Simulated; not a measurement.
# Collinear magnetic orders of Gd2SeO2

A self-consistent run ends on one state, which hangs on the start. Several orders of Gd2SeO2 are therefore started and their energies compared.

Program: an electronic-structure code. Level of theory: LDA with U = 3.6 eV on Gd f; plane-wave spin-polarised DFT, collinear, default PAW files, self-consistent single point. Results are calculated unless marked as measured.

## (1) Starting point

Symmetry: P-3m1, No. 164, trigonal system. Conventional cell: a = 3.873 Å, b = 3.873 Å, c = 6.854 Å, α = 90.00°, β = 90.00°, γ = 120.00°. Nearest to Gd lie 4 O at 2.26 to 2.32 Å and 3 Se at 2.99 Å. Nearest to Se lie 6 Gd at 2.99 Å. O has 4 Gd at 2.26 to 2.32 Å nearest. Farther neighbours and most contacts between anions are not listed.

As a file:

```cif
data_structure
_symmetry_space_group_name_H-M 'P 1'
_symmetry_Int_Tables_number 1
_cell_length_a 3.8730
_cell_length_b 3.8730
_cell_length_c 6.8540
_cell_angle_alpha 90.000
_cell_angle_beta 90.000
_cell_angle_gamma 120.000
_cell_volume 89.04
loop_
_atom_site_label
_atom_site_type_symbol
_atom_site_fract_x
_atom_site_fract_y
_atom_site_fract_z
_atom_site_occupancy
Gd1 Gd 0.33333 0.66667 0.29000 1
Gd2 Gd 0.66667 0.33333 0.71000 1
Se3 Se 0.00000 0.00000 0.00000 1
O4 O 0.33333 0.66667 0.62000 1
O5 O 0.66667 0.33333 0.38000 1
```

## (2) Start 1: ferro ++

The first start has every moment pointing the same way.

input.yaml reads:

```yaml
crystal:
  lattice:
    - [3.873, 0.0, 0.0]
    - [-1.9365, 3.3541163889, 0.0]
    - [0.0, 0.0, 6.854]
  atoms:
    - { symbol: Gd, position: [0.3333333333, 0.6666666667, 0.29], spin: 7.0 }
    - { symbol: Gd, position: [0.6666666667, 0.3333333333, 0.71], spin: 7.0 }
    - { symbol: Se, position: [0.0, 0.0, 0.0] }
    - { symbol: O, position: [0.3333333333, 0.6666666667, 0.62] }
    - { symbol: O, position: [0.6666666667, 0.3333333333, 0.38] }
magnetization:
  spin_polarized: true
kpoints:
  mp_grid: { grid: [10, 10, 6] }
hamiltonian:
  xc: lda
  hubbard:
    sites: [{ species: Gd, l: f, u_eff: 3.6 }]
    projectors: ortho-atomic
scf:
  occupations: { method: fermi_dirac, width: 0.1 }
  lower_state_search: "off"
checkpoint:
  write: ground.run
  compress: false
  write_wavefunctions: false
  write_every: 100000
```

On the command line:

```sh
$ dft run input.yaml --threads 4 --pin off --max-ram 8192MiB --backend cpu --events-out ev --progress --plain --runs-dir out
```

Numbers of over 12 decimals in the logs are rounded to 6 here.

Log:

```text
Engine: dft, aarch64-unknown-linux-gnu
Pseudopotentials: kind: paw
Pseudopotential: Gd, paw, valence charge 18, recommended cutoff 420 eV (normal), Gd.paw
Pseudopotential: Se, paw, valence charge 16, recommended cutoff 420 eV (normal), Se.paw
Pseudopotential: O, paw, valence charge 6, recommended cutoff 420 eV (normal), O.paw
Functional definition: SPW92
  exchange = slater_x
  correlation = pw_c
Crystal: 5 atoms, lattice volume = 89.037 Å³
Basis set: ecut = 420 eV, 1775 PW (Γ)
Bands: 47, of which v1, the nominal top of the filled ones, is band 32 counted from 1 (31 counted from 0)
Symmetry: 12 space group operations
Space group: P-3m1 (ITA 164), of the structure as read, at distance tolerance 4.5e-5 Å
Magnetic group: BNS 164.85 (UNI 1315), of the structure as read, at distance tolerance 4.5e-5 Å
k-points: 72 of 600
Non-local potential: Gd, projectors of the file, l = 0: 3, l = 1: 2, l = 2: 2, l = 3: 3
Non-local potential: Se, projectors of the file, l = 0: 2, l = 1: 2, l = 2: 3, l = 3: 1
Non-local potential: O, projectors of the file, l = 0: 2, l = 1: 2, l = 2: 1
PAW form: soft (Blöchl's): semilocal exchange-correlation on the pseudo side does not see the compensation charge
PAW frozen core: Gd, regenerated for the run's functional, and the local potential with it (the file was generated under x = pbe(κ = 0.804, μ = 0.219515), c = pbe(β = 0.066725))
PAW frozen core: Se, regenerated for the run's functional, and the local potential with it (the file was generated under x = pbe(κ = 0.804, μ = 0.219515), c = pbe(β = 0.066725))
PAW frozen core: O, regenerated for the run's functional, and the local potential with it (the file was generated under x = pbe(κ = 0.804, μ = 0.219515), c = pbe(β = 0.066725))
PAW one-centre angular grid: Gd, 590 points (default); XC on 64 Gauss nodes
PAW one-centre angular grid: Se, 590 points (default); XC on 64 Gauss nodes
PAW one-centre angular grid: O, 110 points (default); XC on 64 Gauss nodes
Initial density: superposition of atomic densities (chi_scale 0.1, normalization cell, long waves kept (reshape's long-wave potential 0.22 eV rms))
Starting moments: Σ|m| = 14 μB on 2 of 5 sites
Initial wavefunctions: pseudopotential atomic-orbital guess
Functional: x = slater, c = lda
SCF iter   1: F=—  HF=-24752.603655 eV  |F-HF|=—  |Δ(HF+E_count)|=         —  Δρ=2.29e-1 (↑2.25e-1 ↓2.29e-1)  dr2=5.46e0  dr2_m=4.08e1  M=13.997 μB ∫|m|=14.275 μB  β_m=1.00  ethr=3.10e-3  ⟨swp⟩=5.2  Hψ=23819  notcnv=0
preconditioner: auto → Resta (q_TF=auto, 2.582 Å⁻¹)  ε∞=6.1  [insulator: Δε(μ)=1.062 eV  Ē_g=12.355 eV  σ=0.100 eV  W_gap=0.96  n_scr=22 (ndim 8)  ℏωp=27.8 eV  f_vac=0.000  D(μ)=0.04/eV (n_scr^D=0)  ε∞_Penn≈6.1]
spin=Collinear: Resta preconditioning applied to the charge; magnetization (m = ρ↑ − ρ↓) channel mixes plain (no charge-response kernel on spin).
SCF iter   2: F=—  HF=-24746.248576 eV  |F-HF|=—  |Δ(HF+E_count)|=    6.36e0  Δρ=3.10e-2 (↑2.45e-2 ↓3.10e-2)  dr2=1.03e0  dr2_m=3.58e-1  M=14.000 μB ∫|m|=14.183 μB  β_m=1.00  ethr=3.10e-3  ⟨swp⟩=3.0  Hψ=15026  notcnv=0  defer=298
SCF iter   3: F=—  HF=-24751.525847 eV  |F-HF|=—  |Δ(HF+E_count)|=    5.28e0  Δρ=1.24e-2 (↑1.24e-2 ↓1.07e-2)  dr2=4.77e-1  dr2_m=4.85e-3  M=14.000 μB ∫|m|=14.142 μB  β_m=1.00  ethr=1.61e-3  ⟨swp⟩=2.0  Hψ=11760  notcnv=0  defer=301
SCF iter   4: F=—  HF=-24754.714060 eV  |F-HF|=—  |Δ(HF+E_count)|=    3.19e0  Δρ=3.80e-3 (↑3.80e-3 ↓3.16e-3)  dr2=6.27e-2  dr2_m=7.98e-4  M=14.000 μB ∫|m|=14.159 μB  β_m=1.00  ethr=7.46e-4  ⟨swp⟩=3.0  Hψ=14769  notcnv=0  defer=287
SCF iter   5: F=—  HF=-24756.271146 eV  |F-HF|=—  |Δ(HF+E_count)|=    1.56e0  Δρ=2.97e-3 (↑2.97e-3 ↓2.23e-3)  dr2=2.36e-2  dr2_m=7.19e-4  M=14.000 μB ∫|m|=14.165 μB  β_m=0.30  ethr=9.79e-5  ⟨swp⟩=2.2  Hψ=12748  notcnv=0  defer=272
Mixer restart at iter 5: flushing history
spin-set hold released at iteration 5 (site moments contracting): the magnetisation degrees of freedom join the quasi-Newton model from the next iteration; the mixer history was flushed
SCF iter   6: F=—  HF=-24757.020963 eV  |F-HF|=—  |Δ(HF+E_count)|=   7.50e-1  Δρ=2.39e-3 (↑2.39e-3 ↓1.87e-3)  dr2=1.40e-2  dr2_m=1.12e-3  M=14.000 μB ∫|m|=14.163 μB  β_m=0.65  ethr=3.69e-5  ⟨swp⟩=2.6  Hψ=11362  notcnv=0  defer=272
SCF iter   7: F=—  HF=-24757.762405 eV  |F-HF|=—  |Δ(HF+E_count)|=   7.41e-1  Δρ=1.54e-3 (↑1.54e-3 ↓6.48e-4)  dr2=2.78e-3  dr2_m=7.42e-4  M=14.000 μB ∫|m|=14.164 μB  β_m=0.66  ethr=2.19e-5  ⟨swp⟩=2.5  Hψ=13284  notcnv=0  defer=272
SCF iter   8: F=—  HF=-24757.761981 eV  |F-HF|=—  |Δ(HF+E_count)|=   4.24e-4  Δρ=5.18e-4 (↑3.79e-4 ↓5.18e-4)  dr2=8.95e-4  dr2_m=5.49e-5  M=14.000 μB ∫|m|=14.164 μB  β_m=0.67  ethr=4.35e-6  ⟨swp⟩=2.0  Hψ=11821  notcnv=0  defer=267
SCF iter   9: F=—  HF=-24757.761885 eV  |F-HF|=—  |Δ(HF+E_count)|=   9.62e-5  Δρ=2.80e-4 (↑2.80e-4 ↓2.32e-4)  dr2=3.62e-4  dr2_m=1.51e-5  M=14.000 μB ∫|m|=14.165 μB  β_m=0.78  ethr=1.40e-6  ⟨swp⟩=2.0  Hψ=10505  notcnv=0  defer=266
SCF iter  10: F=—  HF=-24757.761891 eV  |F-HF|=—  |Δ(HF+E_count)|=   6.06e-6  Δρ=2.12e-4 (↑2.12e-4 ↓1.55e-4)  dr2=1.40e-4  dr2_m=6.57e-6  M=14.000 μB ∫|m|=14.165 μB  β_m=0.72  ethr=5.66e-7  ⟨swp⟩=2.0  Hψ=8440  notcnv=0  defer=266
SCF iter  11: F=—  HF=-24757.761877 eV  |F-HF|=—  |Δ(HF+E_count)|=   1.40e-5  Δρ=5.41e-5 (↑5.28e-5 ↓5.41e-5)  dr2=1.97e-5  dr2_m=9.80e-9  M=14.000 μB ∫|m|=14.165 μB  β_m=0.76  ethr=2.18e-7  ⟨swp⟩=2.0  Hψ=9096  notcnv=0  defer=266
SCF iter  12: F=—  HF=-24757.761875 eV  |F-HF|=—  |Δ(HF+E_count)|=   1.51e-6  Δρ=8.81e-6 (↑8.81e-6 ↓7.74e-6)  dr2=5.00e-7  dr2_m=1.62e-9  M=14.000 μB ∫|m|=14.165 μB  β_m=0.88  ethr=3.08e-8  ⟨swp⟩=2.0  Hψ=7863  notcnv=0  defer=266
iter 13 met the thresholds in force, and the SCF goes on: an eigenvalue changes by 0.89 meV, over its tolerance of 0.50 meV (output.eigenvalues, Limitations)
SCF iter  13: F=-24757.761875 eV  HF=-24757.761875 eV  |F-HF|=1.74e-8  |Δ(HF+E_count)|=   7.57e-9  Δρ=1.94e-6 (↑1.66e-6 ↓1.94e-6)  dr2=1.20e-8  dr2_m=4.00e-10  M=14.000 μB ∫|m|=14.165 μB  β_m=0.88  ethr=1.56e-10  ⟨swp⟩=2.0  Hψ=19321  notcnv=0
SCF iter  14: F=-24757.761875 eV  HF=-24757.761875 eV  |F-HF|=3.86e-9  |Δ(HF+E_count)|=   4.73e-9  Δρ=7.88e-7 (↑6.33e-7 ↓7.88e-7)  dr2=1.39e-9  dr2_m=1.04e-10  M=14.000 μB ∫|m|=14.165 μB  ethr=1.87e-11  ⟨swp⟩=2.0  Hψ=19175  notcnv=0
SCF 1 converged in 14 iterations: F = -24757.761875 eV  dr2 = 1.39e-9
  greatest PAW one-centre occupation: 1.000 electrons in one spin orbital (limit 2), on the Se atom at site 2 (counted from 0), in its partial waves of l = 2
SCF converged after 14 iterations
an eigenvalue changed by more than its tolerance at an iteration that met the thresholds in force, so the SCF went on 1 time: the last check found none over its tolerance
Magnetization: 14.0000 μB (39.0000 up, 25.0000 down)
Absolute magnetization: 14.1636 μB (∫|ρ↑−ρ↓|, with the PAW one-centre terms)
Spin contamination: 0.0149 ħ² per cell (⟨S²⟩ above its minimum at these occupations)
Per-site moments (μB) at R_I (Å): [(6.817974, 0.93300075), (6.817974, 0.93300075), (-0.022312, 1.234115), (-0.025418, 0.93300075), (-0.025418, 0.93300075)]
Free energy (F): -24757.761875 eV
Harris-Foulkes:  -24757.761875 eV  (|F-HF|=3.86e-9)
Internal energy: -24757.761870 eV  (E = F + TS)
E sigma→0 (E₀):  -24757.761873 eV
Entropy (-TS):   -0.000005 eV (-0.001 meV/atom)
Fermi energy:    12.737073 eV
--- Per-component energies (eV) ---
  E_band       = -343.646111
  E_kinetic    = 1281.144135
  E_local      = -6723.794094  (includes V_loc(G=0)·N_el)
  E_nonlocal   = 96.050691
  E_hartree    = 2949.374914
  E_xc         = -716.881627
  E_vxc        = -797.163913  (∫ρ·V_xc dr)
  E_hubbard    = 0.332444  (on-site DFT+U / exact-exchange correction)
  E_vhub       = -24.809545  (the Hubbard potential's part of the band-sum identity)
  E_paw        = -14610.023810  (= ΣΔE_a)
  E_vpaw       = -73.826994  (= ΣTr[D̂ρ^β])
  E_aug_tail   = 0.004456  (compensation charges beyond the density's cutoff)
  E_ewald      = -7038.938249
  E_core_change = 4.969272  (= ΣΔE_core)
  E_smearing   = -0.000005  (= −TS)
  E_closure    = 0.000000  (closes the sum)
  Σ components = -24757.761875   (vs F -24757.761875, Δ=0.00e0)
Occupation matrices written to <dir>
```

Run time: 12 s. Hardware: 4 threads of Arm Neoverse V2, shared host; peak memory 0.8 GiB.

The column dr2 measures how far the density is from self-consistency, as an energy; F and HF (Harris–Foulkes) agree once it is small.

Site moment by atom:

```
atom  site moment (μB)
 Gd1              6.82
 Gd2              6.82
 Se3             -0.02
  O4             -0.03
  O5             -0.03
```

The run ends ferromagnetic, with moments up to 6.82 μB.

## (3) Order 2, typed as antiferro +−

Opposed moments come next; the k mesh has the same density, so that energies compare.

Edit input.yaml of step 2 so:

```diff
@@ -7,3 +7,3 @@
     - { symbol: Gd, position: [0.3333333333, 0.6666666667, 0.29], spin: 7.0 }
-    - { symbol: Gd, position: [0.6666666667, 0.3333333333, 0.71], spin: 7.0 }
+    - { symbol: Gd, position: [0.6666666667, 0.3333333333, 0.71], spin: -7.0 }
     - { symbol: Se, position: [0.0, 0.0, 0.0] }
@@ -28 +28,6 @@
   write_every: 100000
+output:
+  write_density: true
+  write_potential: true
+  elf: true
+  volumetric_format: npy
```

Log:

```text
[...]
Crystal: 5 atoms, lattice volume = 89.037 Å³
Basis set: ecut = 420 eV, 1775 PW (Γ)
Bands: 47, of which v1, the nominal top of the filled ones, is band 32 counted from 1 (31 counted from 0)
Symmetry: 6 space group operations
[...]
k-points: 72 of 600 (time reversal used)
[...]
Starting moments: Σ|m| = 14 μB on 2 of 5 sites
Starting magnetic order: antiferromagnet; an inversion exchanges its spin sublattices: spin-degenerate at every k-point
[...]
SCF iter   1: F=—  HF=-24752.828375 eV  |F-HF|=—  |Δ(HF+E_count)|=         —  Δρ=2.27e-1 (↑2.27e-1 ↓2.27e-1)  dr2=5.44e0  dr2_m=4.09e1  M=0.000 μB ∫|m|=14.345 μB  β_m=1.00  ethr=3.10e-3  ⟨swp⟩=5.1  Hψ=23389  notcnv=0  defer=16
[...]
SCF iter  13: F=-24757.768777 eV  HF=-24757.768777 eV  |F-HF|=4.45e-9  |Δ(HF+E_count)|=   1.36e-8  Δρ=1.64e-6 (↑1.64e-6 ↓1.64e-6)  dr2=8.55e-9  dr2_m=4.44e-10  M=-0.000 μB ∫|m|=14.165 μB  ethr=1.56e-10  ⟨swp⟩=10.3  Hψ=26942  notcnv=0
SCF 1 converged in 13 iterations: F = -24757.768777 eV  dr2 = 8.55e-9
[...]
SCF converged after 13 iterations
Magnetization: -0.0000 μB (32.0000 up, 32.0000 down)
Absolute magnetization: 14.1660 μB (∫|ρ↑−ρ↓|, with the PAW one-centre terms)
[...]
Per-site moments (μB) at R_I (Å): [(6.819780, 0.93300075), (-6.819780, 0.93300075), (-2.7452780684402614e-9, 1.234115), (0.015084, 0.93300075), (-0.015084, 0.93300075)]
Free energy (F): -24757.768777 eV
[...]
Internal energy: -24757.768774 eV  (E = F + TS)
E sigma→0 (E₀):  -24757.768775 eV
Entropy (-TS):   -0.000004 eV (-0.001 meV/atom)
Fermi energy:    12.754453 eV
[...]
--- Band table (eV; the first three rows and the last of 144) ---
  k-point 0 ↑: bands = [... 28 lower, 8.2316, 10.8618, 11.5897, 11.5897, 13.8319, 14.9163, 14.9217, 14.9217, ... 11 higher]
  k-point 1 ↑: bands = [... 28 lower, 8.4198, 10.6412, 11.6165, 11.6165, 13.9649, 14.8953, 14.9032, 14.9032, ... 11 higher]
  k-point 2 ↑: bands = [... 28 lower, 8.8908, 10.1188, 11.6729, 11.6729, 14.2488, 14.8261, 14.8951, 14.8951, ... 11 higher]
  k-point 71 ↓: bands = [... 28 lower, 9.5471, 9.7768, 10.1135, 10.3046, 14.3320, 14.7518, 14.8198, 14.9205, ... 11 higher]
Occupation matrices written to <dir>
```

Run time: 20 s. Hardware: 4 threads; peak memory 0.8 GiB; 80 s of CPU time.

Site moment by atom:

| atom | site moment (μB) |
| --- | --- |
| Gd1 | 6.82 |
| Gd2 | -6.82 |
| Se3 | 0.00 |
| O4 | 0.02 |
| O5 | -0.02 |

The run ends antiferromagnetic, with moments up to 6.82 μB, 1.38 meV an atom below the first run in free energy.

Spin density in the ac plane at fractional y = 0.333, with atoms of Gd and O within 0.2 Å of it.

Ten even steps from '0' (-13 e/Å³) to '9' (0 e/Å³), each cell a mean:
```
99999999999999
99999999999999
99999999999999
99999999999999
99999999888999
99999998634899
99999998301699
99999998524799
99999999877999
99999999999999
99999999999999
99999999999999
99999999999999
99999999999999
99999999999999
99999999999999
99999999999999
99999999999999
99999999999999
99999999999999
99999999999999
99999999999999
99999999999999
99999999999999
```
Columns run along a (3.9 Å), rows up along c (6.9 Å). Atoms in or near the plane, at fractional coordinates: Gd at (0.67, 0.71), O at (0.67, 0.38).

Valence density in the ac plane at fractional y = 0.333, with atoms of Gd and O within 0.2 Å of it. It is the smooth field of the valence electrons, not physical close to the nuclei.

Ten steps, logarithmic in the rise over the least value, from '_' (0 e/Å³) to '@' (13 e/Å³), each cell a mean:
```
::::::::::....__________....
..::::::......__________....
................::::::::....
............::--==++==--::..
..______....--++######**==::
..______..::==##%%@@@@##++--
..........::++##@@@@@@%%**--
..........::==##@@@@@@%%++--
..........::--**##%%%%**==::
............::--++++++==::..
..............::------::....
____________..::--==----....
__________..::--++**++==::..
..______....--++##%%##**--::
..........::--**##%%%%**==::
..::::::::::--++##%%##**==::
..::::::::..::==++****==--::
..::::::::....::------::....
....::::....__..........____
..........__________________
....::......________________
..::::::....______________..
::::::::::....____________..
::::::::::....____________..
```
Columns run along a (3.9 Å), rows up along c (6.9 Å). Atoms in or near the plane, at fractional coordinates: Gd at (0.67, 0.71), O at (0.67, 0.38).

ELF in the ac plane at fractional y = 0.333, with atoms of Gd and O within 0.2 Å of it. It is the smooth field of the valence electrons, not physical close to the nuclei.

Values, 24 rows by 14 columns, each cell a mean:
```
0.69 0.74 0.76 0.75 0.72 0.60 0.39 0.14 0.06 0.04 0.05 0.12 0.30 0.52
0.62 0.70 0.72 0.72 0.66 0.48 0.25 0.09 0.06 0.05 0.06 0.08 0.19 0.39
0.39 0.53 0.59 0.57 0.45 0.24 0.12 0.14 0.23 0.29 0.26 0.17 0.11 0.18
0.17 0.28 0.34 0.31 0.20 0.11 0.16 0.41 0.60 0.68 0.64 0.49 0.23 0.11
0.08 0.10 0.13 0.12 0.08 0.13 0.38 0.72 0.81 0.83 0.82 0.76 0.52 0.21
0.07 0.07 0.10 0.09 0.07 0.21 0.57 0.81 0.78 0.64 0.72 0.82 0.69 0.35
0.09 0.12 0.20 0.17 0.10 0.25 0.63 0.82 0.66 0.29 0.49 0.80 0.75 0.40
0.11 0.23 0.38 0.31 0.15 0.21 0.57 0.82 0.76 0.55 0.67 0.82 0.71 0.34
0.13 0.33 0.49 0.42 0.21 0.14 0.39 0.74 0.82 0.81 0.82 0.78 0.54 0.21
0.15 0.36 0.50 0.44 0.24 0.09 0.15 0.41 0.57 0.64 0.61 0.48 0.23 0.09
0.12 0.28 0.39 0.34 0.19 0.07 0.07 0.14 0.21 0.26 0.24 0.16 0.09 0.06
0.08 0.12 0.17 0.15 0.09 0.09 0.18 0.36 0.47 0.52 0.50 0.41 0.24 0.11
0.07 0.05 0.06 0.06 0.07 0.17 0.42 0.70 0.78 0.81 0.80 0.74 0.54 0.26
0.09 0.05 0.05 0.05 0.07 0.26 0.60 0.80 0.75 0.62 0.69 0.80 0.71 0.40
0.09 0.09 0.12 0.11 0.09 0.26 0.61 0.80 0.66 0.37 0.53 0.78 0.73 0.40
0.10 0.18 0.28 0.24 0.14 0.20 0.52 0.80 0.75 0.62 0.69 0.80 0.67 0.30
0.12 0.24 0.36 0.32 0.18 0.14 0.36 0.73 0.81 0.81 0.81 0.77 0.52 0.19
0.11 0.22 0.31 0.28 0.16 0.09 0.18 0.49 0.66 0.72 0.70 0.57 0.28 0.10
0.08 0.14 0.19 0.17 0.11 0.06 0.07 0.19 0.33 0.41 0.38 0.25 0.10 0.06
0.11 0.14 0.16 0.16 0.12 0.09 0.06 0.07 0.10 0.12 0.11 0.08 0.06 0.08
0.30 0.34 0.36 0.35 0.31 0.23 0.14 0.06 0.04 0.04 0.04 0.06 0.11 0.20
0.54 0.60 0.63 0.62 0.57 0.45 0.28 0.11 0.05 0.04 0.04 0.09 0.22 0.38
0.68 0.74 0.76 0.75 0.71 0.59 0.40 0.17 0.07 0.04 0.06 0.14 0.32 0.52
0.71 0.75 0.77 0.76 0.73 0.63 0.44 0.18 0.08 0.05 0.06 0.15 0.35 0.55
```
Columns run along a (3.9 Å), rows up along c (6.9 Å). Atoms in or near the plane, at fractional coordinates: Gd at (0.67, 0.71), O at (0.67, 0.38).

(Continued in part 2 of 2.)

[Logs and program files are shortened in this print: banners, set-up blocks, solver, clock and traceback lines can be left out without a mark of their own.]

[Logs are printed without paths, hosts, clocks, repeated set-up lines and the standing remarks that a program may print on its own settings, such as how far it seeks lower states.]

[Hosts, paths, dates, database ids (printed as entryN), source tags and the programs' standing remarks are cut or masked in the printed files.]

[Where a cell is said to come from a database of computed structures, the database is the Materials Project.]
